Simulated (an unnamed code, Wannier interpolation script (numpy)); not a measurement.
**CoO: cost and accuracy of the Hall conductivities**

Cheaper and tighter settings are run for CoO. Which results move, and what do they cost?

Method: PBE, plane waves, spinors with spin–orbit coupling; Wannier interpolation on the unnamed code's states.

### 1. The starting structure

The structure is tetragonal, space group I4/mmm (No. 139). The conventional cell has a = 3.016 Å, b = 3.016 Å, c = 4.214 Å, α = 90.00°, β = 90.00°, γ = 90.00°. Nearest to Co lie 6 O at 2.11 to 2.13 Å. Nearest to O lie 6 Co at 2.11 to 2.13 Å. Farther neighbours and most contacts between anions are not listed.

The cell is taken from the Crystallography Open Database. 

### 2. SCF on spinors, the unnamed code

Anomalous and spin Hall currents need spin–orbit coupling here, so the states are spinors from the start. The run fixes the density and the energy scale for the windows of the Wannier step. With the coupling on, the direction of the moments lowers the symmetry and decides which components may be finite. A path through the zone is solved too, as a test for the model.

Starting order: parallel moments, majority spin along (0.00, 0.00, 1.00).

input.yaml

```yaml
crystal:
  lattice:
    - [-1.508, 1.508, 2.1072475377]
    - [1.508, -1.508, 2.1072475377]
    - [1.508, 1.508, -2.1072475377]
  atoms:
    - { symbol: Co, position: [0.0, 0.0, 0.0], spin: 3.0, spin_axis: [0.0, 0.0, 1.0] }
    - { symbol: O, position: [0.5, 0.5, 0.0] }
kpoints:
  mp_grid: { grid: [8, 8, 8] }
  band_path:
    path:
      - [0.0, 0.0, 0.0]
      - [0.0, 0.0, 0.5]
      - [0.25, 0.25, 0.25]
      - [0.0, 0.5, 0.0]
      - [0.0, 0.0, 0.0]
      - [0.5, 0.5, -0.5]
    npoints: 15
scf:
  occupations: { method: fermi_dirac, width: 0.05 }
  n_extra_bands: 7
  max_iter: 120
hamiltonian:
  xc: pbe
  pseudopotentials: { kind: nc_fr }
magnetization:
  noncollinear: true
  spin_orbit: true
basis:
  ecutwfc: 910.0
output:
  write_bands: true
  eigenvalues: true
checkpoint:
  write: ck
```

Command:

```sh
dft run input.yaml --threads 2 --pin off --max-ram 5120MiB --backend cpu --events-out ev --progress --plain --runs-dir out
```

Numbers of over 12 decimals in the logs are rounded to 6 here.

Log:

```text
Warning: basis.ecutwfc = 910 eV is below the records' recommended 1306.14654 eV, and the density's cutoff is lower with it unless basis.ecutrho_ratio is high enough to keep the records' density cutoff: compare with a run at a higher cutoff
scf.n_extra_bands = 7 over 23 filled bands (N_el = 23.0): the run solves 30 bands
Engine: dft, aarch64-unknown-linux-gnu
Pseudopotentials: kind: nc_fr
[...]
k-point 0: bands = [... 19 lower, 11.7019, 11.7320, 13.1534, 13.2192, 13.2200, 14.3213, 14.3548, 15.3243, ... 3 higher]
  k-point 1: bands = [... 19 lower, 11.9090, 12.1533, 13.0178, 13.7220, 13.7404, 14.4004, 14.9626, 16.6970, ... 3 higher]
  k-point 2: bands = [... 19 lower, 12.3148, 12.4533, 12.6255, 14.3190, 14.3193, 14.5905, 15.3669, 19.0938, ... 3 higher]
  k-point 58: bands = [... 19 lower, 12.0359, 12.0591, 12.1631, 14.4571, 14.5351, 14.8811, 15.2981, 20.2237, ... 3 higher]
[key lines of the parts left out:]
SCF converged after 13 iterations
Magnetization: |M| = 2.9471 μB,  M = (-0.0000, -0.0000, +2.9471) μB
Free energy (F): -4611.662070 eV
Fermi energy:    14.337450 eV
```

Wall time 20 s (2 threads of Arm Neoverse V2, shared host); peak memory 0.4 GiB.

Numbers from this step:

```yaml
fermi_energy: 14.34 eV
magnetization: 2.947 μB
```

The run ends ferromagnetic, in the typed pattern.

The cutoff lies under the one recommended for these potentials, to save time; total energies need not be converged at it.

### 3. Wannier functions

Hall sums need up to millions of k-points, far too many to solve directly. Wannier functions carry the Hamiltonian from a coarse mesh to any point. States in the frozen window are kept exactly on the mesh, and the wide outer window gives the s and p orbitals states to project on.

Trial orbitals: Co 4s, Co 3d, O 2s and O 2p (20 spinor functions). The windows are counted from the Fermi energy of the run before: outer to 14.1 eV above it, frozen to 1.1 eV.

input.yaml, the sections that differ from step 2:

```yaml
kpoints:
  mp_grid: { grid: [8, 8, 8] }
checkpoint:
  read: ck
  post_process_only: true
output:
  wannier:
    kmesh: [5, 5, 5]
    projections:
      - { species: Co, l: s, shell: 4 }
      - { species: Co, l: d, shell: 3 }
      - { species: O, l: s, shell: 2 }
      - { species: O, l: p, shell: 2 }
    seedname: w
    disentanglement:
      window: [-6.12, 28.47]
      frozen_window: [-6.12, 15.48]
      conv_tol: 1.0e-07
      mix: 1.0
    minimise: true
    conv_tol: 1.0e-05
    max_iter: 1500
    write_tb: true
    ahc: { kmesh: [20, 20, 20], sigma_tolerance_s_per_cm: 10.0 }
# crystal, scf, hamiltonian, magnetization, basis: as in step 2
```

Log:

```text
[...]
Crystal: 2 atoms, lattice volume = 19.168 Å³
Basis set: ecut = 910 eV, 1235 PW (Γ)
Bands: 30, of which v1, the nominal top of the filled ones, is band 23 counted from 1 (22 counted from 0)
Symmetry: 8 space group operations + 8 with time reversal
[...]
k-points: 59 of 512 (time reversal used)
Projection manifold: j_resolved (fully-relativistic pseudo-atomic orbitals)
[...]
WARN: <dir> 272 periodic images of 268 elements of H(R) lie 4.88e-4 to 1.95e-3 Å beyond their element's nearest image, near the 9.77e-4 Å window within which an element is shared among its images; whether they share it moves the interpolated H(k) by 7.6e-3 eV (Frobenius norm, root mean square over the Brillouin zone); at the model's own mesh points H(k) does not change
[key lines of the parts left out:]
Magnetization: |M| = 2.9471 μB,  M = (+0.0000, +0.0000, +2.9471) μB
Free energy (F): -4611.662070 eV
Fermi energy:    14.337450 eV
```

Run time: 39 s. Hardware: 2 threads; peak memory 0.48 GiB.

Read from the output:

- gauge-invariant spread: 10.44 Å²
- total spread: 11.71 Å²
- line searches of the spread: 41
- subspace iterations: 26
- mean miss of frozen states between mesh points: 0.001565 eV

The run warns that some states missed the solver's threshold; the test on the path below shows whether that reached the model.

### 4. Sums over the zone

The Berry curvature peaks sharply where spin–orbit coupling splits states near the Fermi energy, so the sum is repeated on finer meshes, and a temperature smooths the occupation step.

A script picks the subspace from the projections, lowers the spread by a short descent, and takes spin and orbital operators from the orthonormalised projections. Pairs of states closer than 0.02 eV are damped in the spin and orbital sums (the key broadening serves the optics alone). Meshes are rounded to multiples of the Wannier mesh, and the results are averaged over the point group, which imposes its zeros and equalities. The tops of the windows are set anew from the energies on the Wannier mesh. Vectors are given as (σ_yz, σ_zx, σ_xy). The axis is that of the majority spin, which the programs print as a positive magnetization (up less down electrons); the magnetic moment of electrons points against their spin, so papers that count along it give the other sign.

berry.in

```
seed = w
model = projections
fermi_energy = 14.33745
temperature = 200
threads = 2
electrons = 15
moments = 0.000 0.000 2.520  0.000 0.000 0.658
meshes = 30 30 30  60 60 60  90 90 90
reduce_mesh = true
outer_window = -6.12 28.04
frozen_window = -6.12 15.73
subspace_iterations = 15
spread_steps = 150
start = atomic
broadening = 0.2
plane = -0.5 -0.5 -0.0  1 0 0  0 1 0
plane_points = 61
node_window = 0.2
node_mesh = 14
tight_binding_limit = true
bands_file = bands.tsv
path = 0 0 0  0 -0 0.5  0.25 0.25 0.25  -0 0.5 0  0 0 0  0.5 0.5 -0.5
check_window = 1.39
```

Command:

```sh
python berry.py berry.in
```

Log:

```text
Wannier interpolation of Berry-phase quantities

 bands 33, functions 20, k-points 125 (5 5 5), neighbours 12
 states in the outer window: 20 to 24; frozen: 16 to 19
 subspace: Omega_I = 11.7150 A^2 after 15 iterations; least singular value of the projections 4.28e-01; spread descent 15 steps; share on the trial orbitals 0.9948
 total spread 13.7351 A^2
   n      centre (A)                     spread (A^2)
   1    0.0000    0.0000    0.0000     1.8071
   2    0.0000    0.0000    0.0000     1.8691
   3    0.0000    0.0000    0.0000     0.4078
   4    0.0000    0.0000    0.0000     0.4392
   5    0.0000    0.0000    0.0000     0.4687
   6    0.0000    0.0000    0.0000     0.5344
[...]
sums are averaged over 16 operations of the point group (8 with time reversal)
 Fermi level of the model for 15 electrons at 200 K: 14.3402 eV (+3 meV from the typed one)

 bands on the path within 1.39 eV of the Fermi level: miss against the run's own, r.m.s. 14.1 meV, largest 88 meV (696 levels)
 model ready after 6 s

 anomalous Hall conductivity at the Fermi level (S/cm)
   mesh            T = 0: yz          zx          xy    |  T: yz          zx          xy       seconds   points summed
   30   30   30          0.0         0.0      -959.3  |         0.0         0.0      -868.1       9.6     27000
   60   60   60          0.0         0.0      -955.7  |         0.0         0.0      -865.6       6.6     20375
   90   90   90          0.0         0.0      -958.4  |         0.0         0.0      -867.8      18.8     60000
 mesh 30 30 30: spin Hall z:xy x:yz y:zx    -440.5      42.2      31.2; orbital    -834.8    -837.4   -1004.0; Nernst   0.000   0.000   1.848
 mesh 60 60 60: spin Hall z:xy x:yz y:zx    -439.5      42.2      31.3; orbital    -833.5    -837.4   -1004.9; Nernst   0.000   0.000   1.854
 mesh 90 90 90: spin Hall z:xy x:yz y:zx    -440.5      42.2      31.2; orbital    -834.4    -837.7   -1004.7; Nernst   0.000   0.000   1.850
 without the off-diagonal position elements, mesh 60 60 60, at T:         0.0         0.0      -869.4
 largest part removed by the averaging on the shifted mesh 30 30 30 (noise of model and mesh): ahc 2, shc 1, ohc 6

 at the Fermi level, T = 200 K: states below 15.000, density of states 3.368 /eV a cell
 anomalous Nernst conductivity yz zx xy (A/(m K)):     0.000     0.000     1.850
 plasma energies xx yy zz (eV):    2.240    2.240    2.419
 spin moment of the model (muB):    0.000    0.000    2.987
 orbital moment about the atoms (muB):   0.0000   0.0000   0.2105
 spin Hall conductivity ((hbar/e) S/cm); rows current, columns field
   x         0.0        0.0        0.0
             0.0        0.0       42.2
             0.0      -31.2        0.0
   y         0.0        0.0      -42.2
             0.0        0.0        0.0
            31.2        0.0        0.0
   z         0.0     -440.5        0.0
           440.5        0.0        0.0
             0.0        0.0        0.0
 orbital (atom-centred) Hall conductivity ((hbar/e) S/cm); rows current, columns field
   x         0.0        0.0        0.0
             0.0        0.0     -837.7
             0.0     1004.7        0.0
   y         0.0        0.0      837.7
             0.0        0.0        0.0
         -1004.7        0.0        0.0
   z         0.0     -834.4        0.0
           834.4        0.0        0.0
             0.0        0.0        0.0
[...]
curvature map on 61 x 61 points: largest |Omega| x y z (A^2)      113.9      113.9      111.9

 touching points of neighbouring bands within 0.2 eV: 27 found (6 s; the search isn't exhaustive)
    k (fractional)              lower band  E-EF (eV)  Chern number
   0.0002  -0.0002   0.2222       15      -0.107 line or unresolved
  -0.0027   0.0027  -0.2209       15      -0.112 line or unresolved
   0.2201  -0.2201  -0.0033       15      -0.116 line or unresolved
  -0.2201   0.2201  -0.0033       15      -0.116 line or unresolved
  -0.0708   0.4530   0.0079       13      -0.197 line or unresolved
   0.4530  -0.0708   0.0079       13      -0.197 line or unresolved
   0.1103   0.1103   0.3897       15       0.120 line or unresolved
  -0.1103  -0.1103  -0.3897       15       0.120 line or unresolved
   0.3897   0.3897   0.1103       15       0.120 line or unresolved
  -0.3897  -0.3897  -0.1103       15       0.120 line or unresolved
   0.1349  -0.1349   0.2394       15      -0.097 line or unresolved
  -0.1349   0.1349   0.2394       15      -0.097 line or unresolved
  -0.2152   0.2152  -0.2578       15      -0.044 line or unresolved
   0.2152  -0.2152  -0.2578       15      -0.044 line or unresolved
   0.1356  -0.1356  -0.2400       15      -0.095 line or unresolved
  -0.1356   0.1356  -0.2400       15      -0.095 line or unresolved
   0.0211   0.0211  -0.0211       17       0.018 line or unresolved
  -0.2579   0.2579   0.1625       15      -0.043 line or unresolved
   0.2579  -0.2579   0.1625       15      -0.043 line or unresolved
   0.2610  -0.2610  -0.1728       15      -0.037 line or unresolved
  -0.2610   0.2610  -0.1728       15      -0.037 line or unresolved
  -0.1536   0.1536   0.2537       15      -0.054 line or unresolved
   0.1536  -0.1536   0.2537       15      -0.054 line or unresolved
   0.2309  -0.2309   0.2501       15      -0.050 line or unresolved
  -0.2309   0.2309   0.2501       15      -0.050 line or unresolved
   0.0229   0.0194  -0.0229       17       0.018 line or unresolved
   0.0194   0.0229  -0.0229       17       0.018 line or unresolved

 done after 53 s
```

Wall time 53 s (2 threads); peak memory 0.2 GiB.

The model follows the run's bands within 1.39 eV of the Fermi energy to 14 meV r.m.s. and 88 meV at worst, inside the 50 and 400 meV that were set as limits.

On the meshes from coarse to fine the Hall conductivity along the spin axis at 200 K reads -868, -866 and -868 S/cm. The last step changes it by under 1 %, so at the Fermi energy the sum has settled for this model.

On the meshes from coarse to fine the spin Hall component z:xy at 200 K reads -440, -440 and -440 (hbar/e) S/cm. The last step changes it by under 1 %, so at the Fermi energy the sum has settled for this model.

T = 200 K, mesh [90, 90, 90]; the frozen window ends at +1.4 eV, and values beyond are untested. The anomalous Hall conductivity, xy by shift of the Fermi energy, zero at the neutral filling:

| shift of the Fermi energy (eV) | anomalous Hall conductivity, xy (S/cm) |
| --- | --- |
| -1.50 | 10.2 |
| -1.40 | -0.3 |
| -1.30 | -13.6 |
| -1.20 | -6.9 |
| -1.10 | 57 |
| -1.00 | 43.9 |
| -0.90 | -6.2 |
| -0.80 | -35.1 |
| -0.65 | -8.9 |
| -0.55 | 9.7 |
| -0.45 | 38.4 |
| -0.35 | 131 |
| -0.25 | 46 |
| -0.15 | -196 |
| -0.05 | -569 |
| 0.00 | -868 |
| 0.05 | -870 |
| 0.15 | -400 |
| 0.25 | 7.6 |
| 0.35 | 32 |
| 0.45 | 40.5 |
| 0.55 | 46.6 |
| 0.65 | 57.9 |
| 0.80 | 77.2 |
| 0.90 | 91 |
| 1.00 | 110 |
| 1.10 | 144 |
| 1.20 | 140 |
| 1.30 | 75.7 |
| 1.40 | 75.9 |
| 1.50 | 65.2 |

T = 200 K, mesh [90, 90, 90]; the frozen window ends at +1.4 eV, and values beyond are untested. Spin Hall conductivity, z:xy against shift of the Fermi energy, zero at the neutral filling:

| shift of the Fermi energy (eV) | spin Hall conductivity, z:xy ((hbar/e) S/cm) |
| --- | --- |
| -1.50 | -31.4 |
| -1.35 | -30.7 |
| -1.20 | -18.7 |
| -1.05 | 26.7 |
| -0.95 | 17.7 |
| -0.80 | 0.4 |
| -0.65 | 2.6 |
| -0.50 | 28.2 |
| -0.35 | 62.1 |
| -0.20 | -80.1 |
| -0.05 | -296 |
| 0.00 | -440 |
| 0.05 | -443 |
| 0.20 | -69.4 |
| 0.35 | 7 |
| 0.50 | 10.9 |
| 0.65 | 12.3 |
| 0.80 | 17.2 |
| 0.95 | 27.6 |
| 1.05 | 40.2 |
| 1.20 | 15.9 |
| 1.35 | 7.9 |
| 1.50 | -1.7 |

### 5. SCF on spinors, the unnamed code

The chain is run anew with the cutoff, the self-consistent mesh and the Wannier mesh raised together, so their effects aren't told apart.

Starting order: parallel moments, majority spin along (0.00, 0.00, 1.00).

input.yaml, the sections that differ from step 3:

```yaml
kpoints:
  mp_grid: { grid: [10, 10, 10] }
  band_path:
    path:
      - [0.0, 0.0, 0.0]
      - [0.0, 0.0, 0.5]
      - [0.25, 0.25, 0.25]
      - [0.0, 0.5, 0.0]
      - [0.0, 0.0, 0.0]
      - [0.5, 0.5, -0.5]
    npoints: 15
basis:
  ecutwfc: 1040.0
output:
  write_bands: true
  eigenvalues: true
checkpoint:
  write: ck
# crystal, scf, hamiltonian, magnetization: as in step 3
```

Command:

```sh
dft run input.yaml --threads 2 --pin off --max-ram 5120MiB --backend cpu --events-out ev --progress --plain --runs-dir out
```

Log:

```text
[...]
Crystal: 2 atoms, lattice volume = 19.168 Å³
Basis set: ecut = 1040 eV, 1451 PW (Γ)
Bands: 30, of which v1, the nominal top of the filled ones, is band 23 counted from 1 (22 counted from 0)
Symmetry: 8 space group operations + 8 with time reversal
[...]
k-points: 102 of 1000 (time reversal used)
[...]
k-point 0: bands = [... 19 lower, 11.7159, 11.7462, 13.1889, 13.2526, 13.2555, 14.3505, 14.3969, 15.3323, ... 3 higher]
  k-point 1: bands = [... 19 lower, 11.7810, 12.0279, 13.1070, 13.5870, 13.6089, 14.4075, 14.8715, 16.2607, ... 3 higher]
  k-point 2: bands = [... 19 lower, 12.2156, 12.3966, 12.8153, 14.1329, 14.1372, 14.5251, 15.2311, 18.1775, ... 3 higher]
  k-point 101: bands = [... 19 lower, 12.0442, 12.0507, 12.1585, 14.4564, 14.5346, 14.9026, 15.3071, 20.2313, ... 3 higher]
[key lines of the parts left out:]
SCF converged after 13 iterations
Magnetization: |M| = 2.9659 μB,  M = (+0.0000, +0.0000, +2.9659) μB
Free energy (F): -4612.546962 eV
Fermi energy:    14.344615 eV
```

The job ended after 36 s (2 threads; peak memory 0.53 GiB; 72 s of CPU time).

This step gave:

```
Fermi energy  : 14.34 eV
magnetization : 2.966 μB
```

The run ends ferromagnetic, in the typed pattern.

Against the run before, the free energy moves by -442 meV an atom.

### 6. Overlaps and projections

The Wannier step is made anew for this run.

Trial orbitals: Co 4s, Co 3d, O 2s and O 2p (20 spinor functions). The windows are counted from the Fermi energy of the run before: outer to 14.1 eV above it, frozen to 1.1 eV.

input.yaml, the sections that differ from step 5:

```yaml
kpoints:
  mp_grid: { grid: [10, 10, 10] }
checkpoint:
  read: ck
  post_process_only: true
output:
  wannier:
    kmesh: [6, 6, 6]
    projections:
      - { species: Co, l: s, shell: 4 }
      - { species: Co, l: d, shell: 3 }
      - { species: O, l: s, shell: 2 }
      - { species: O, l: p, shell: 2 }
    seedname: w
    disentanglement:
      window: [-6.11, 28.48]
      frozen_window: [-6.11, 15.49]
      conv_tol: 1.0e-07
      mix: 1.0
    minimise: true
    conv_tol: 1.0e-05
    max_iter: 1500
    write_tb: true
    ahc: { kmesh: [18, 18, 18], sigma_tolerance_s_per_cm: 50.0 }
# crystal, scf, hamiltonian, magnetization, basis: as in step 5
```

Log:

```text
[...]
Crystal: 2 atoms, lattice volume = 19.168 Å³
Basis set: ecut = 1040 eV, 1451 PW (Γ)
Bands: 30, of which v1, the nominal top of the filled ones, is band 23 counted from 1 (22 counted from 0)
Symmetry: 8 space group operations + 8 with time reversal
[...]
k-points: 102 of 1000 (time reversal used)
Projection manifold: j_resolved (fully-relativistic pseudo-atomic orbitals)
[...]
k-point 0: bands = [... 19 lower, 11.7159, 11.7462, 13.1889, 13.2526, 13.2555, 14.3505, 14.3969, 15.3323, ... 3 higher]
  k-point 1: bands = [... 19 lower, 11.7810, 12.0279, 13.1070, 13.5870, 13.6089, 14.4075, 14.8715, 16.2607, ... 3 higher]
  k-point 2: bands = [... 19 lower, 12.2156, 12.3966, 12.8153, 14.1329, 14.1372, 14.5251, 15.2311, 18.1775, ... 3 higher]
  k-point 101: bands = [... 19 lower, 12.0442, 12.0507, 12.1585, 14.4564, 14.5346, 14.9026, 15.3071, 20.2313, ... 3 higher]
[...]
[key lines of the parts left out:]
Magnetization: |M| = 2.9659 μB,  M = (+0.0000, -0.0000, +2.9659) μB
Free energy (F): -4612.546962 eV
Fermi energy:    14.344615 eV
```

Run time: 58 s. Hardware: 2 threads; peak memory 0.76 GiB.

This step gave:

| Item | Value |
| --- | --- |
| gauge-invariant spread | 10.68 Å² |
| total spread | 11.98 Å² |
| line searches of the spread | 43 |
| subspace iterations | 25 |
| mean miss of frozen states between mesh points | 9.93e-4 eV |

The run warns that some states missed the solver's threshold; the test on the path below shows whether that reached the model.

(Part 1 of 2 ends here.)

[Logs and program files are shortened in this print: banners, set-up blocks, solver, clock and traceback lines can be left out without a mark of their own.]

[Logs are printed without paths, hosts, clocks, repeated set-up lines and the standing remarks that a program may print on its own settings, such as how far it seeks lower states.]

[Hosts, paths, dates, database ids (printed as entryN), source tags and the programs' standing remarks are cut or masked in the printed files.]

[Where a cell is said to come from a database of computed structures, the database is the Materials Project.]

[Lattice constants of own cells that a recipe calls measured were typed without a cited source.]
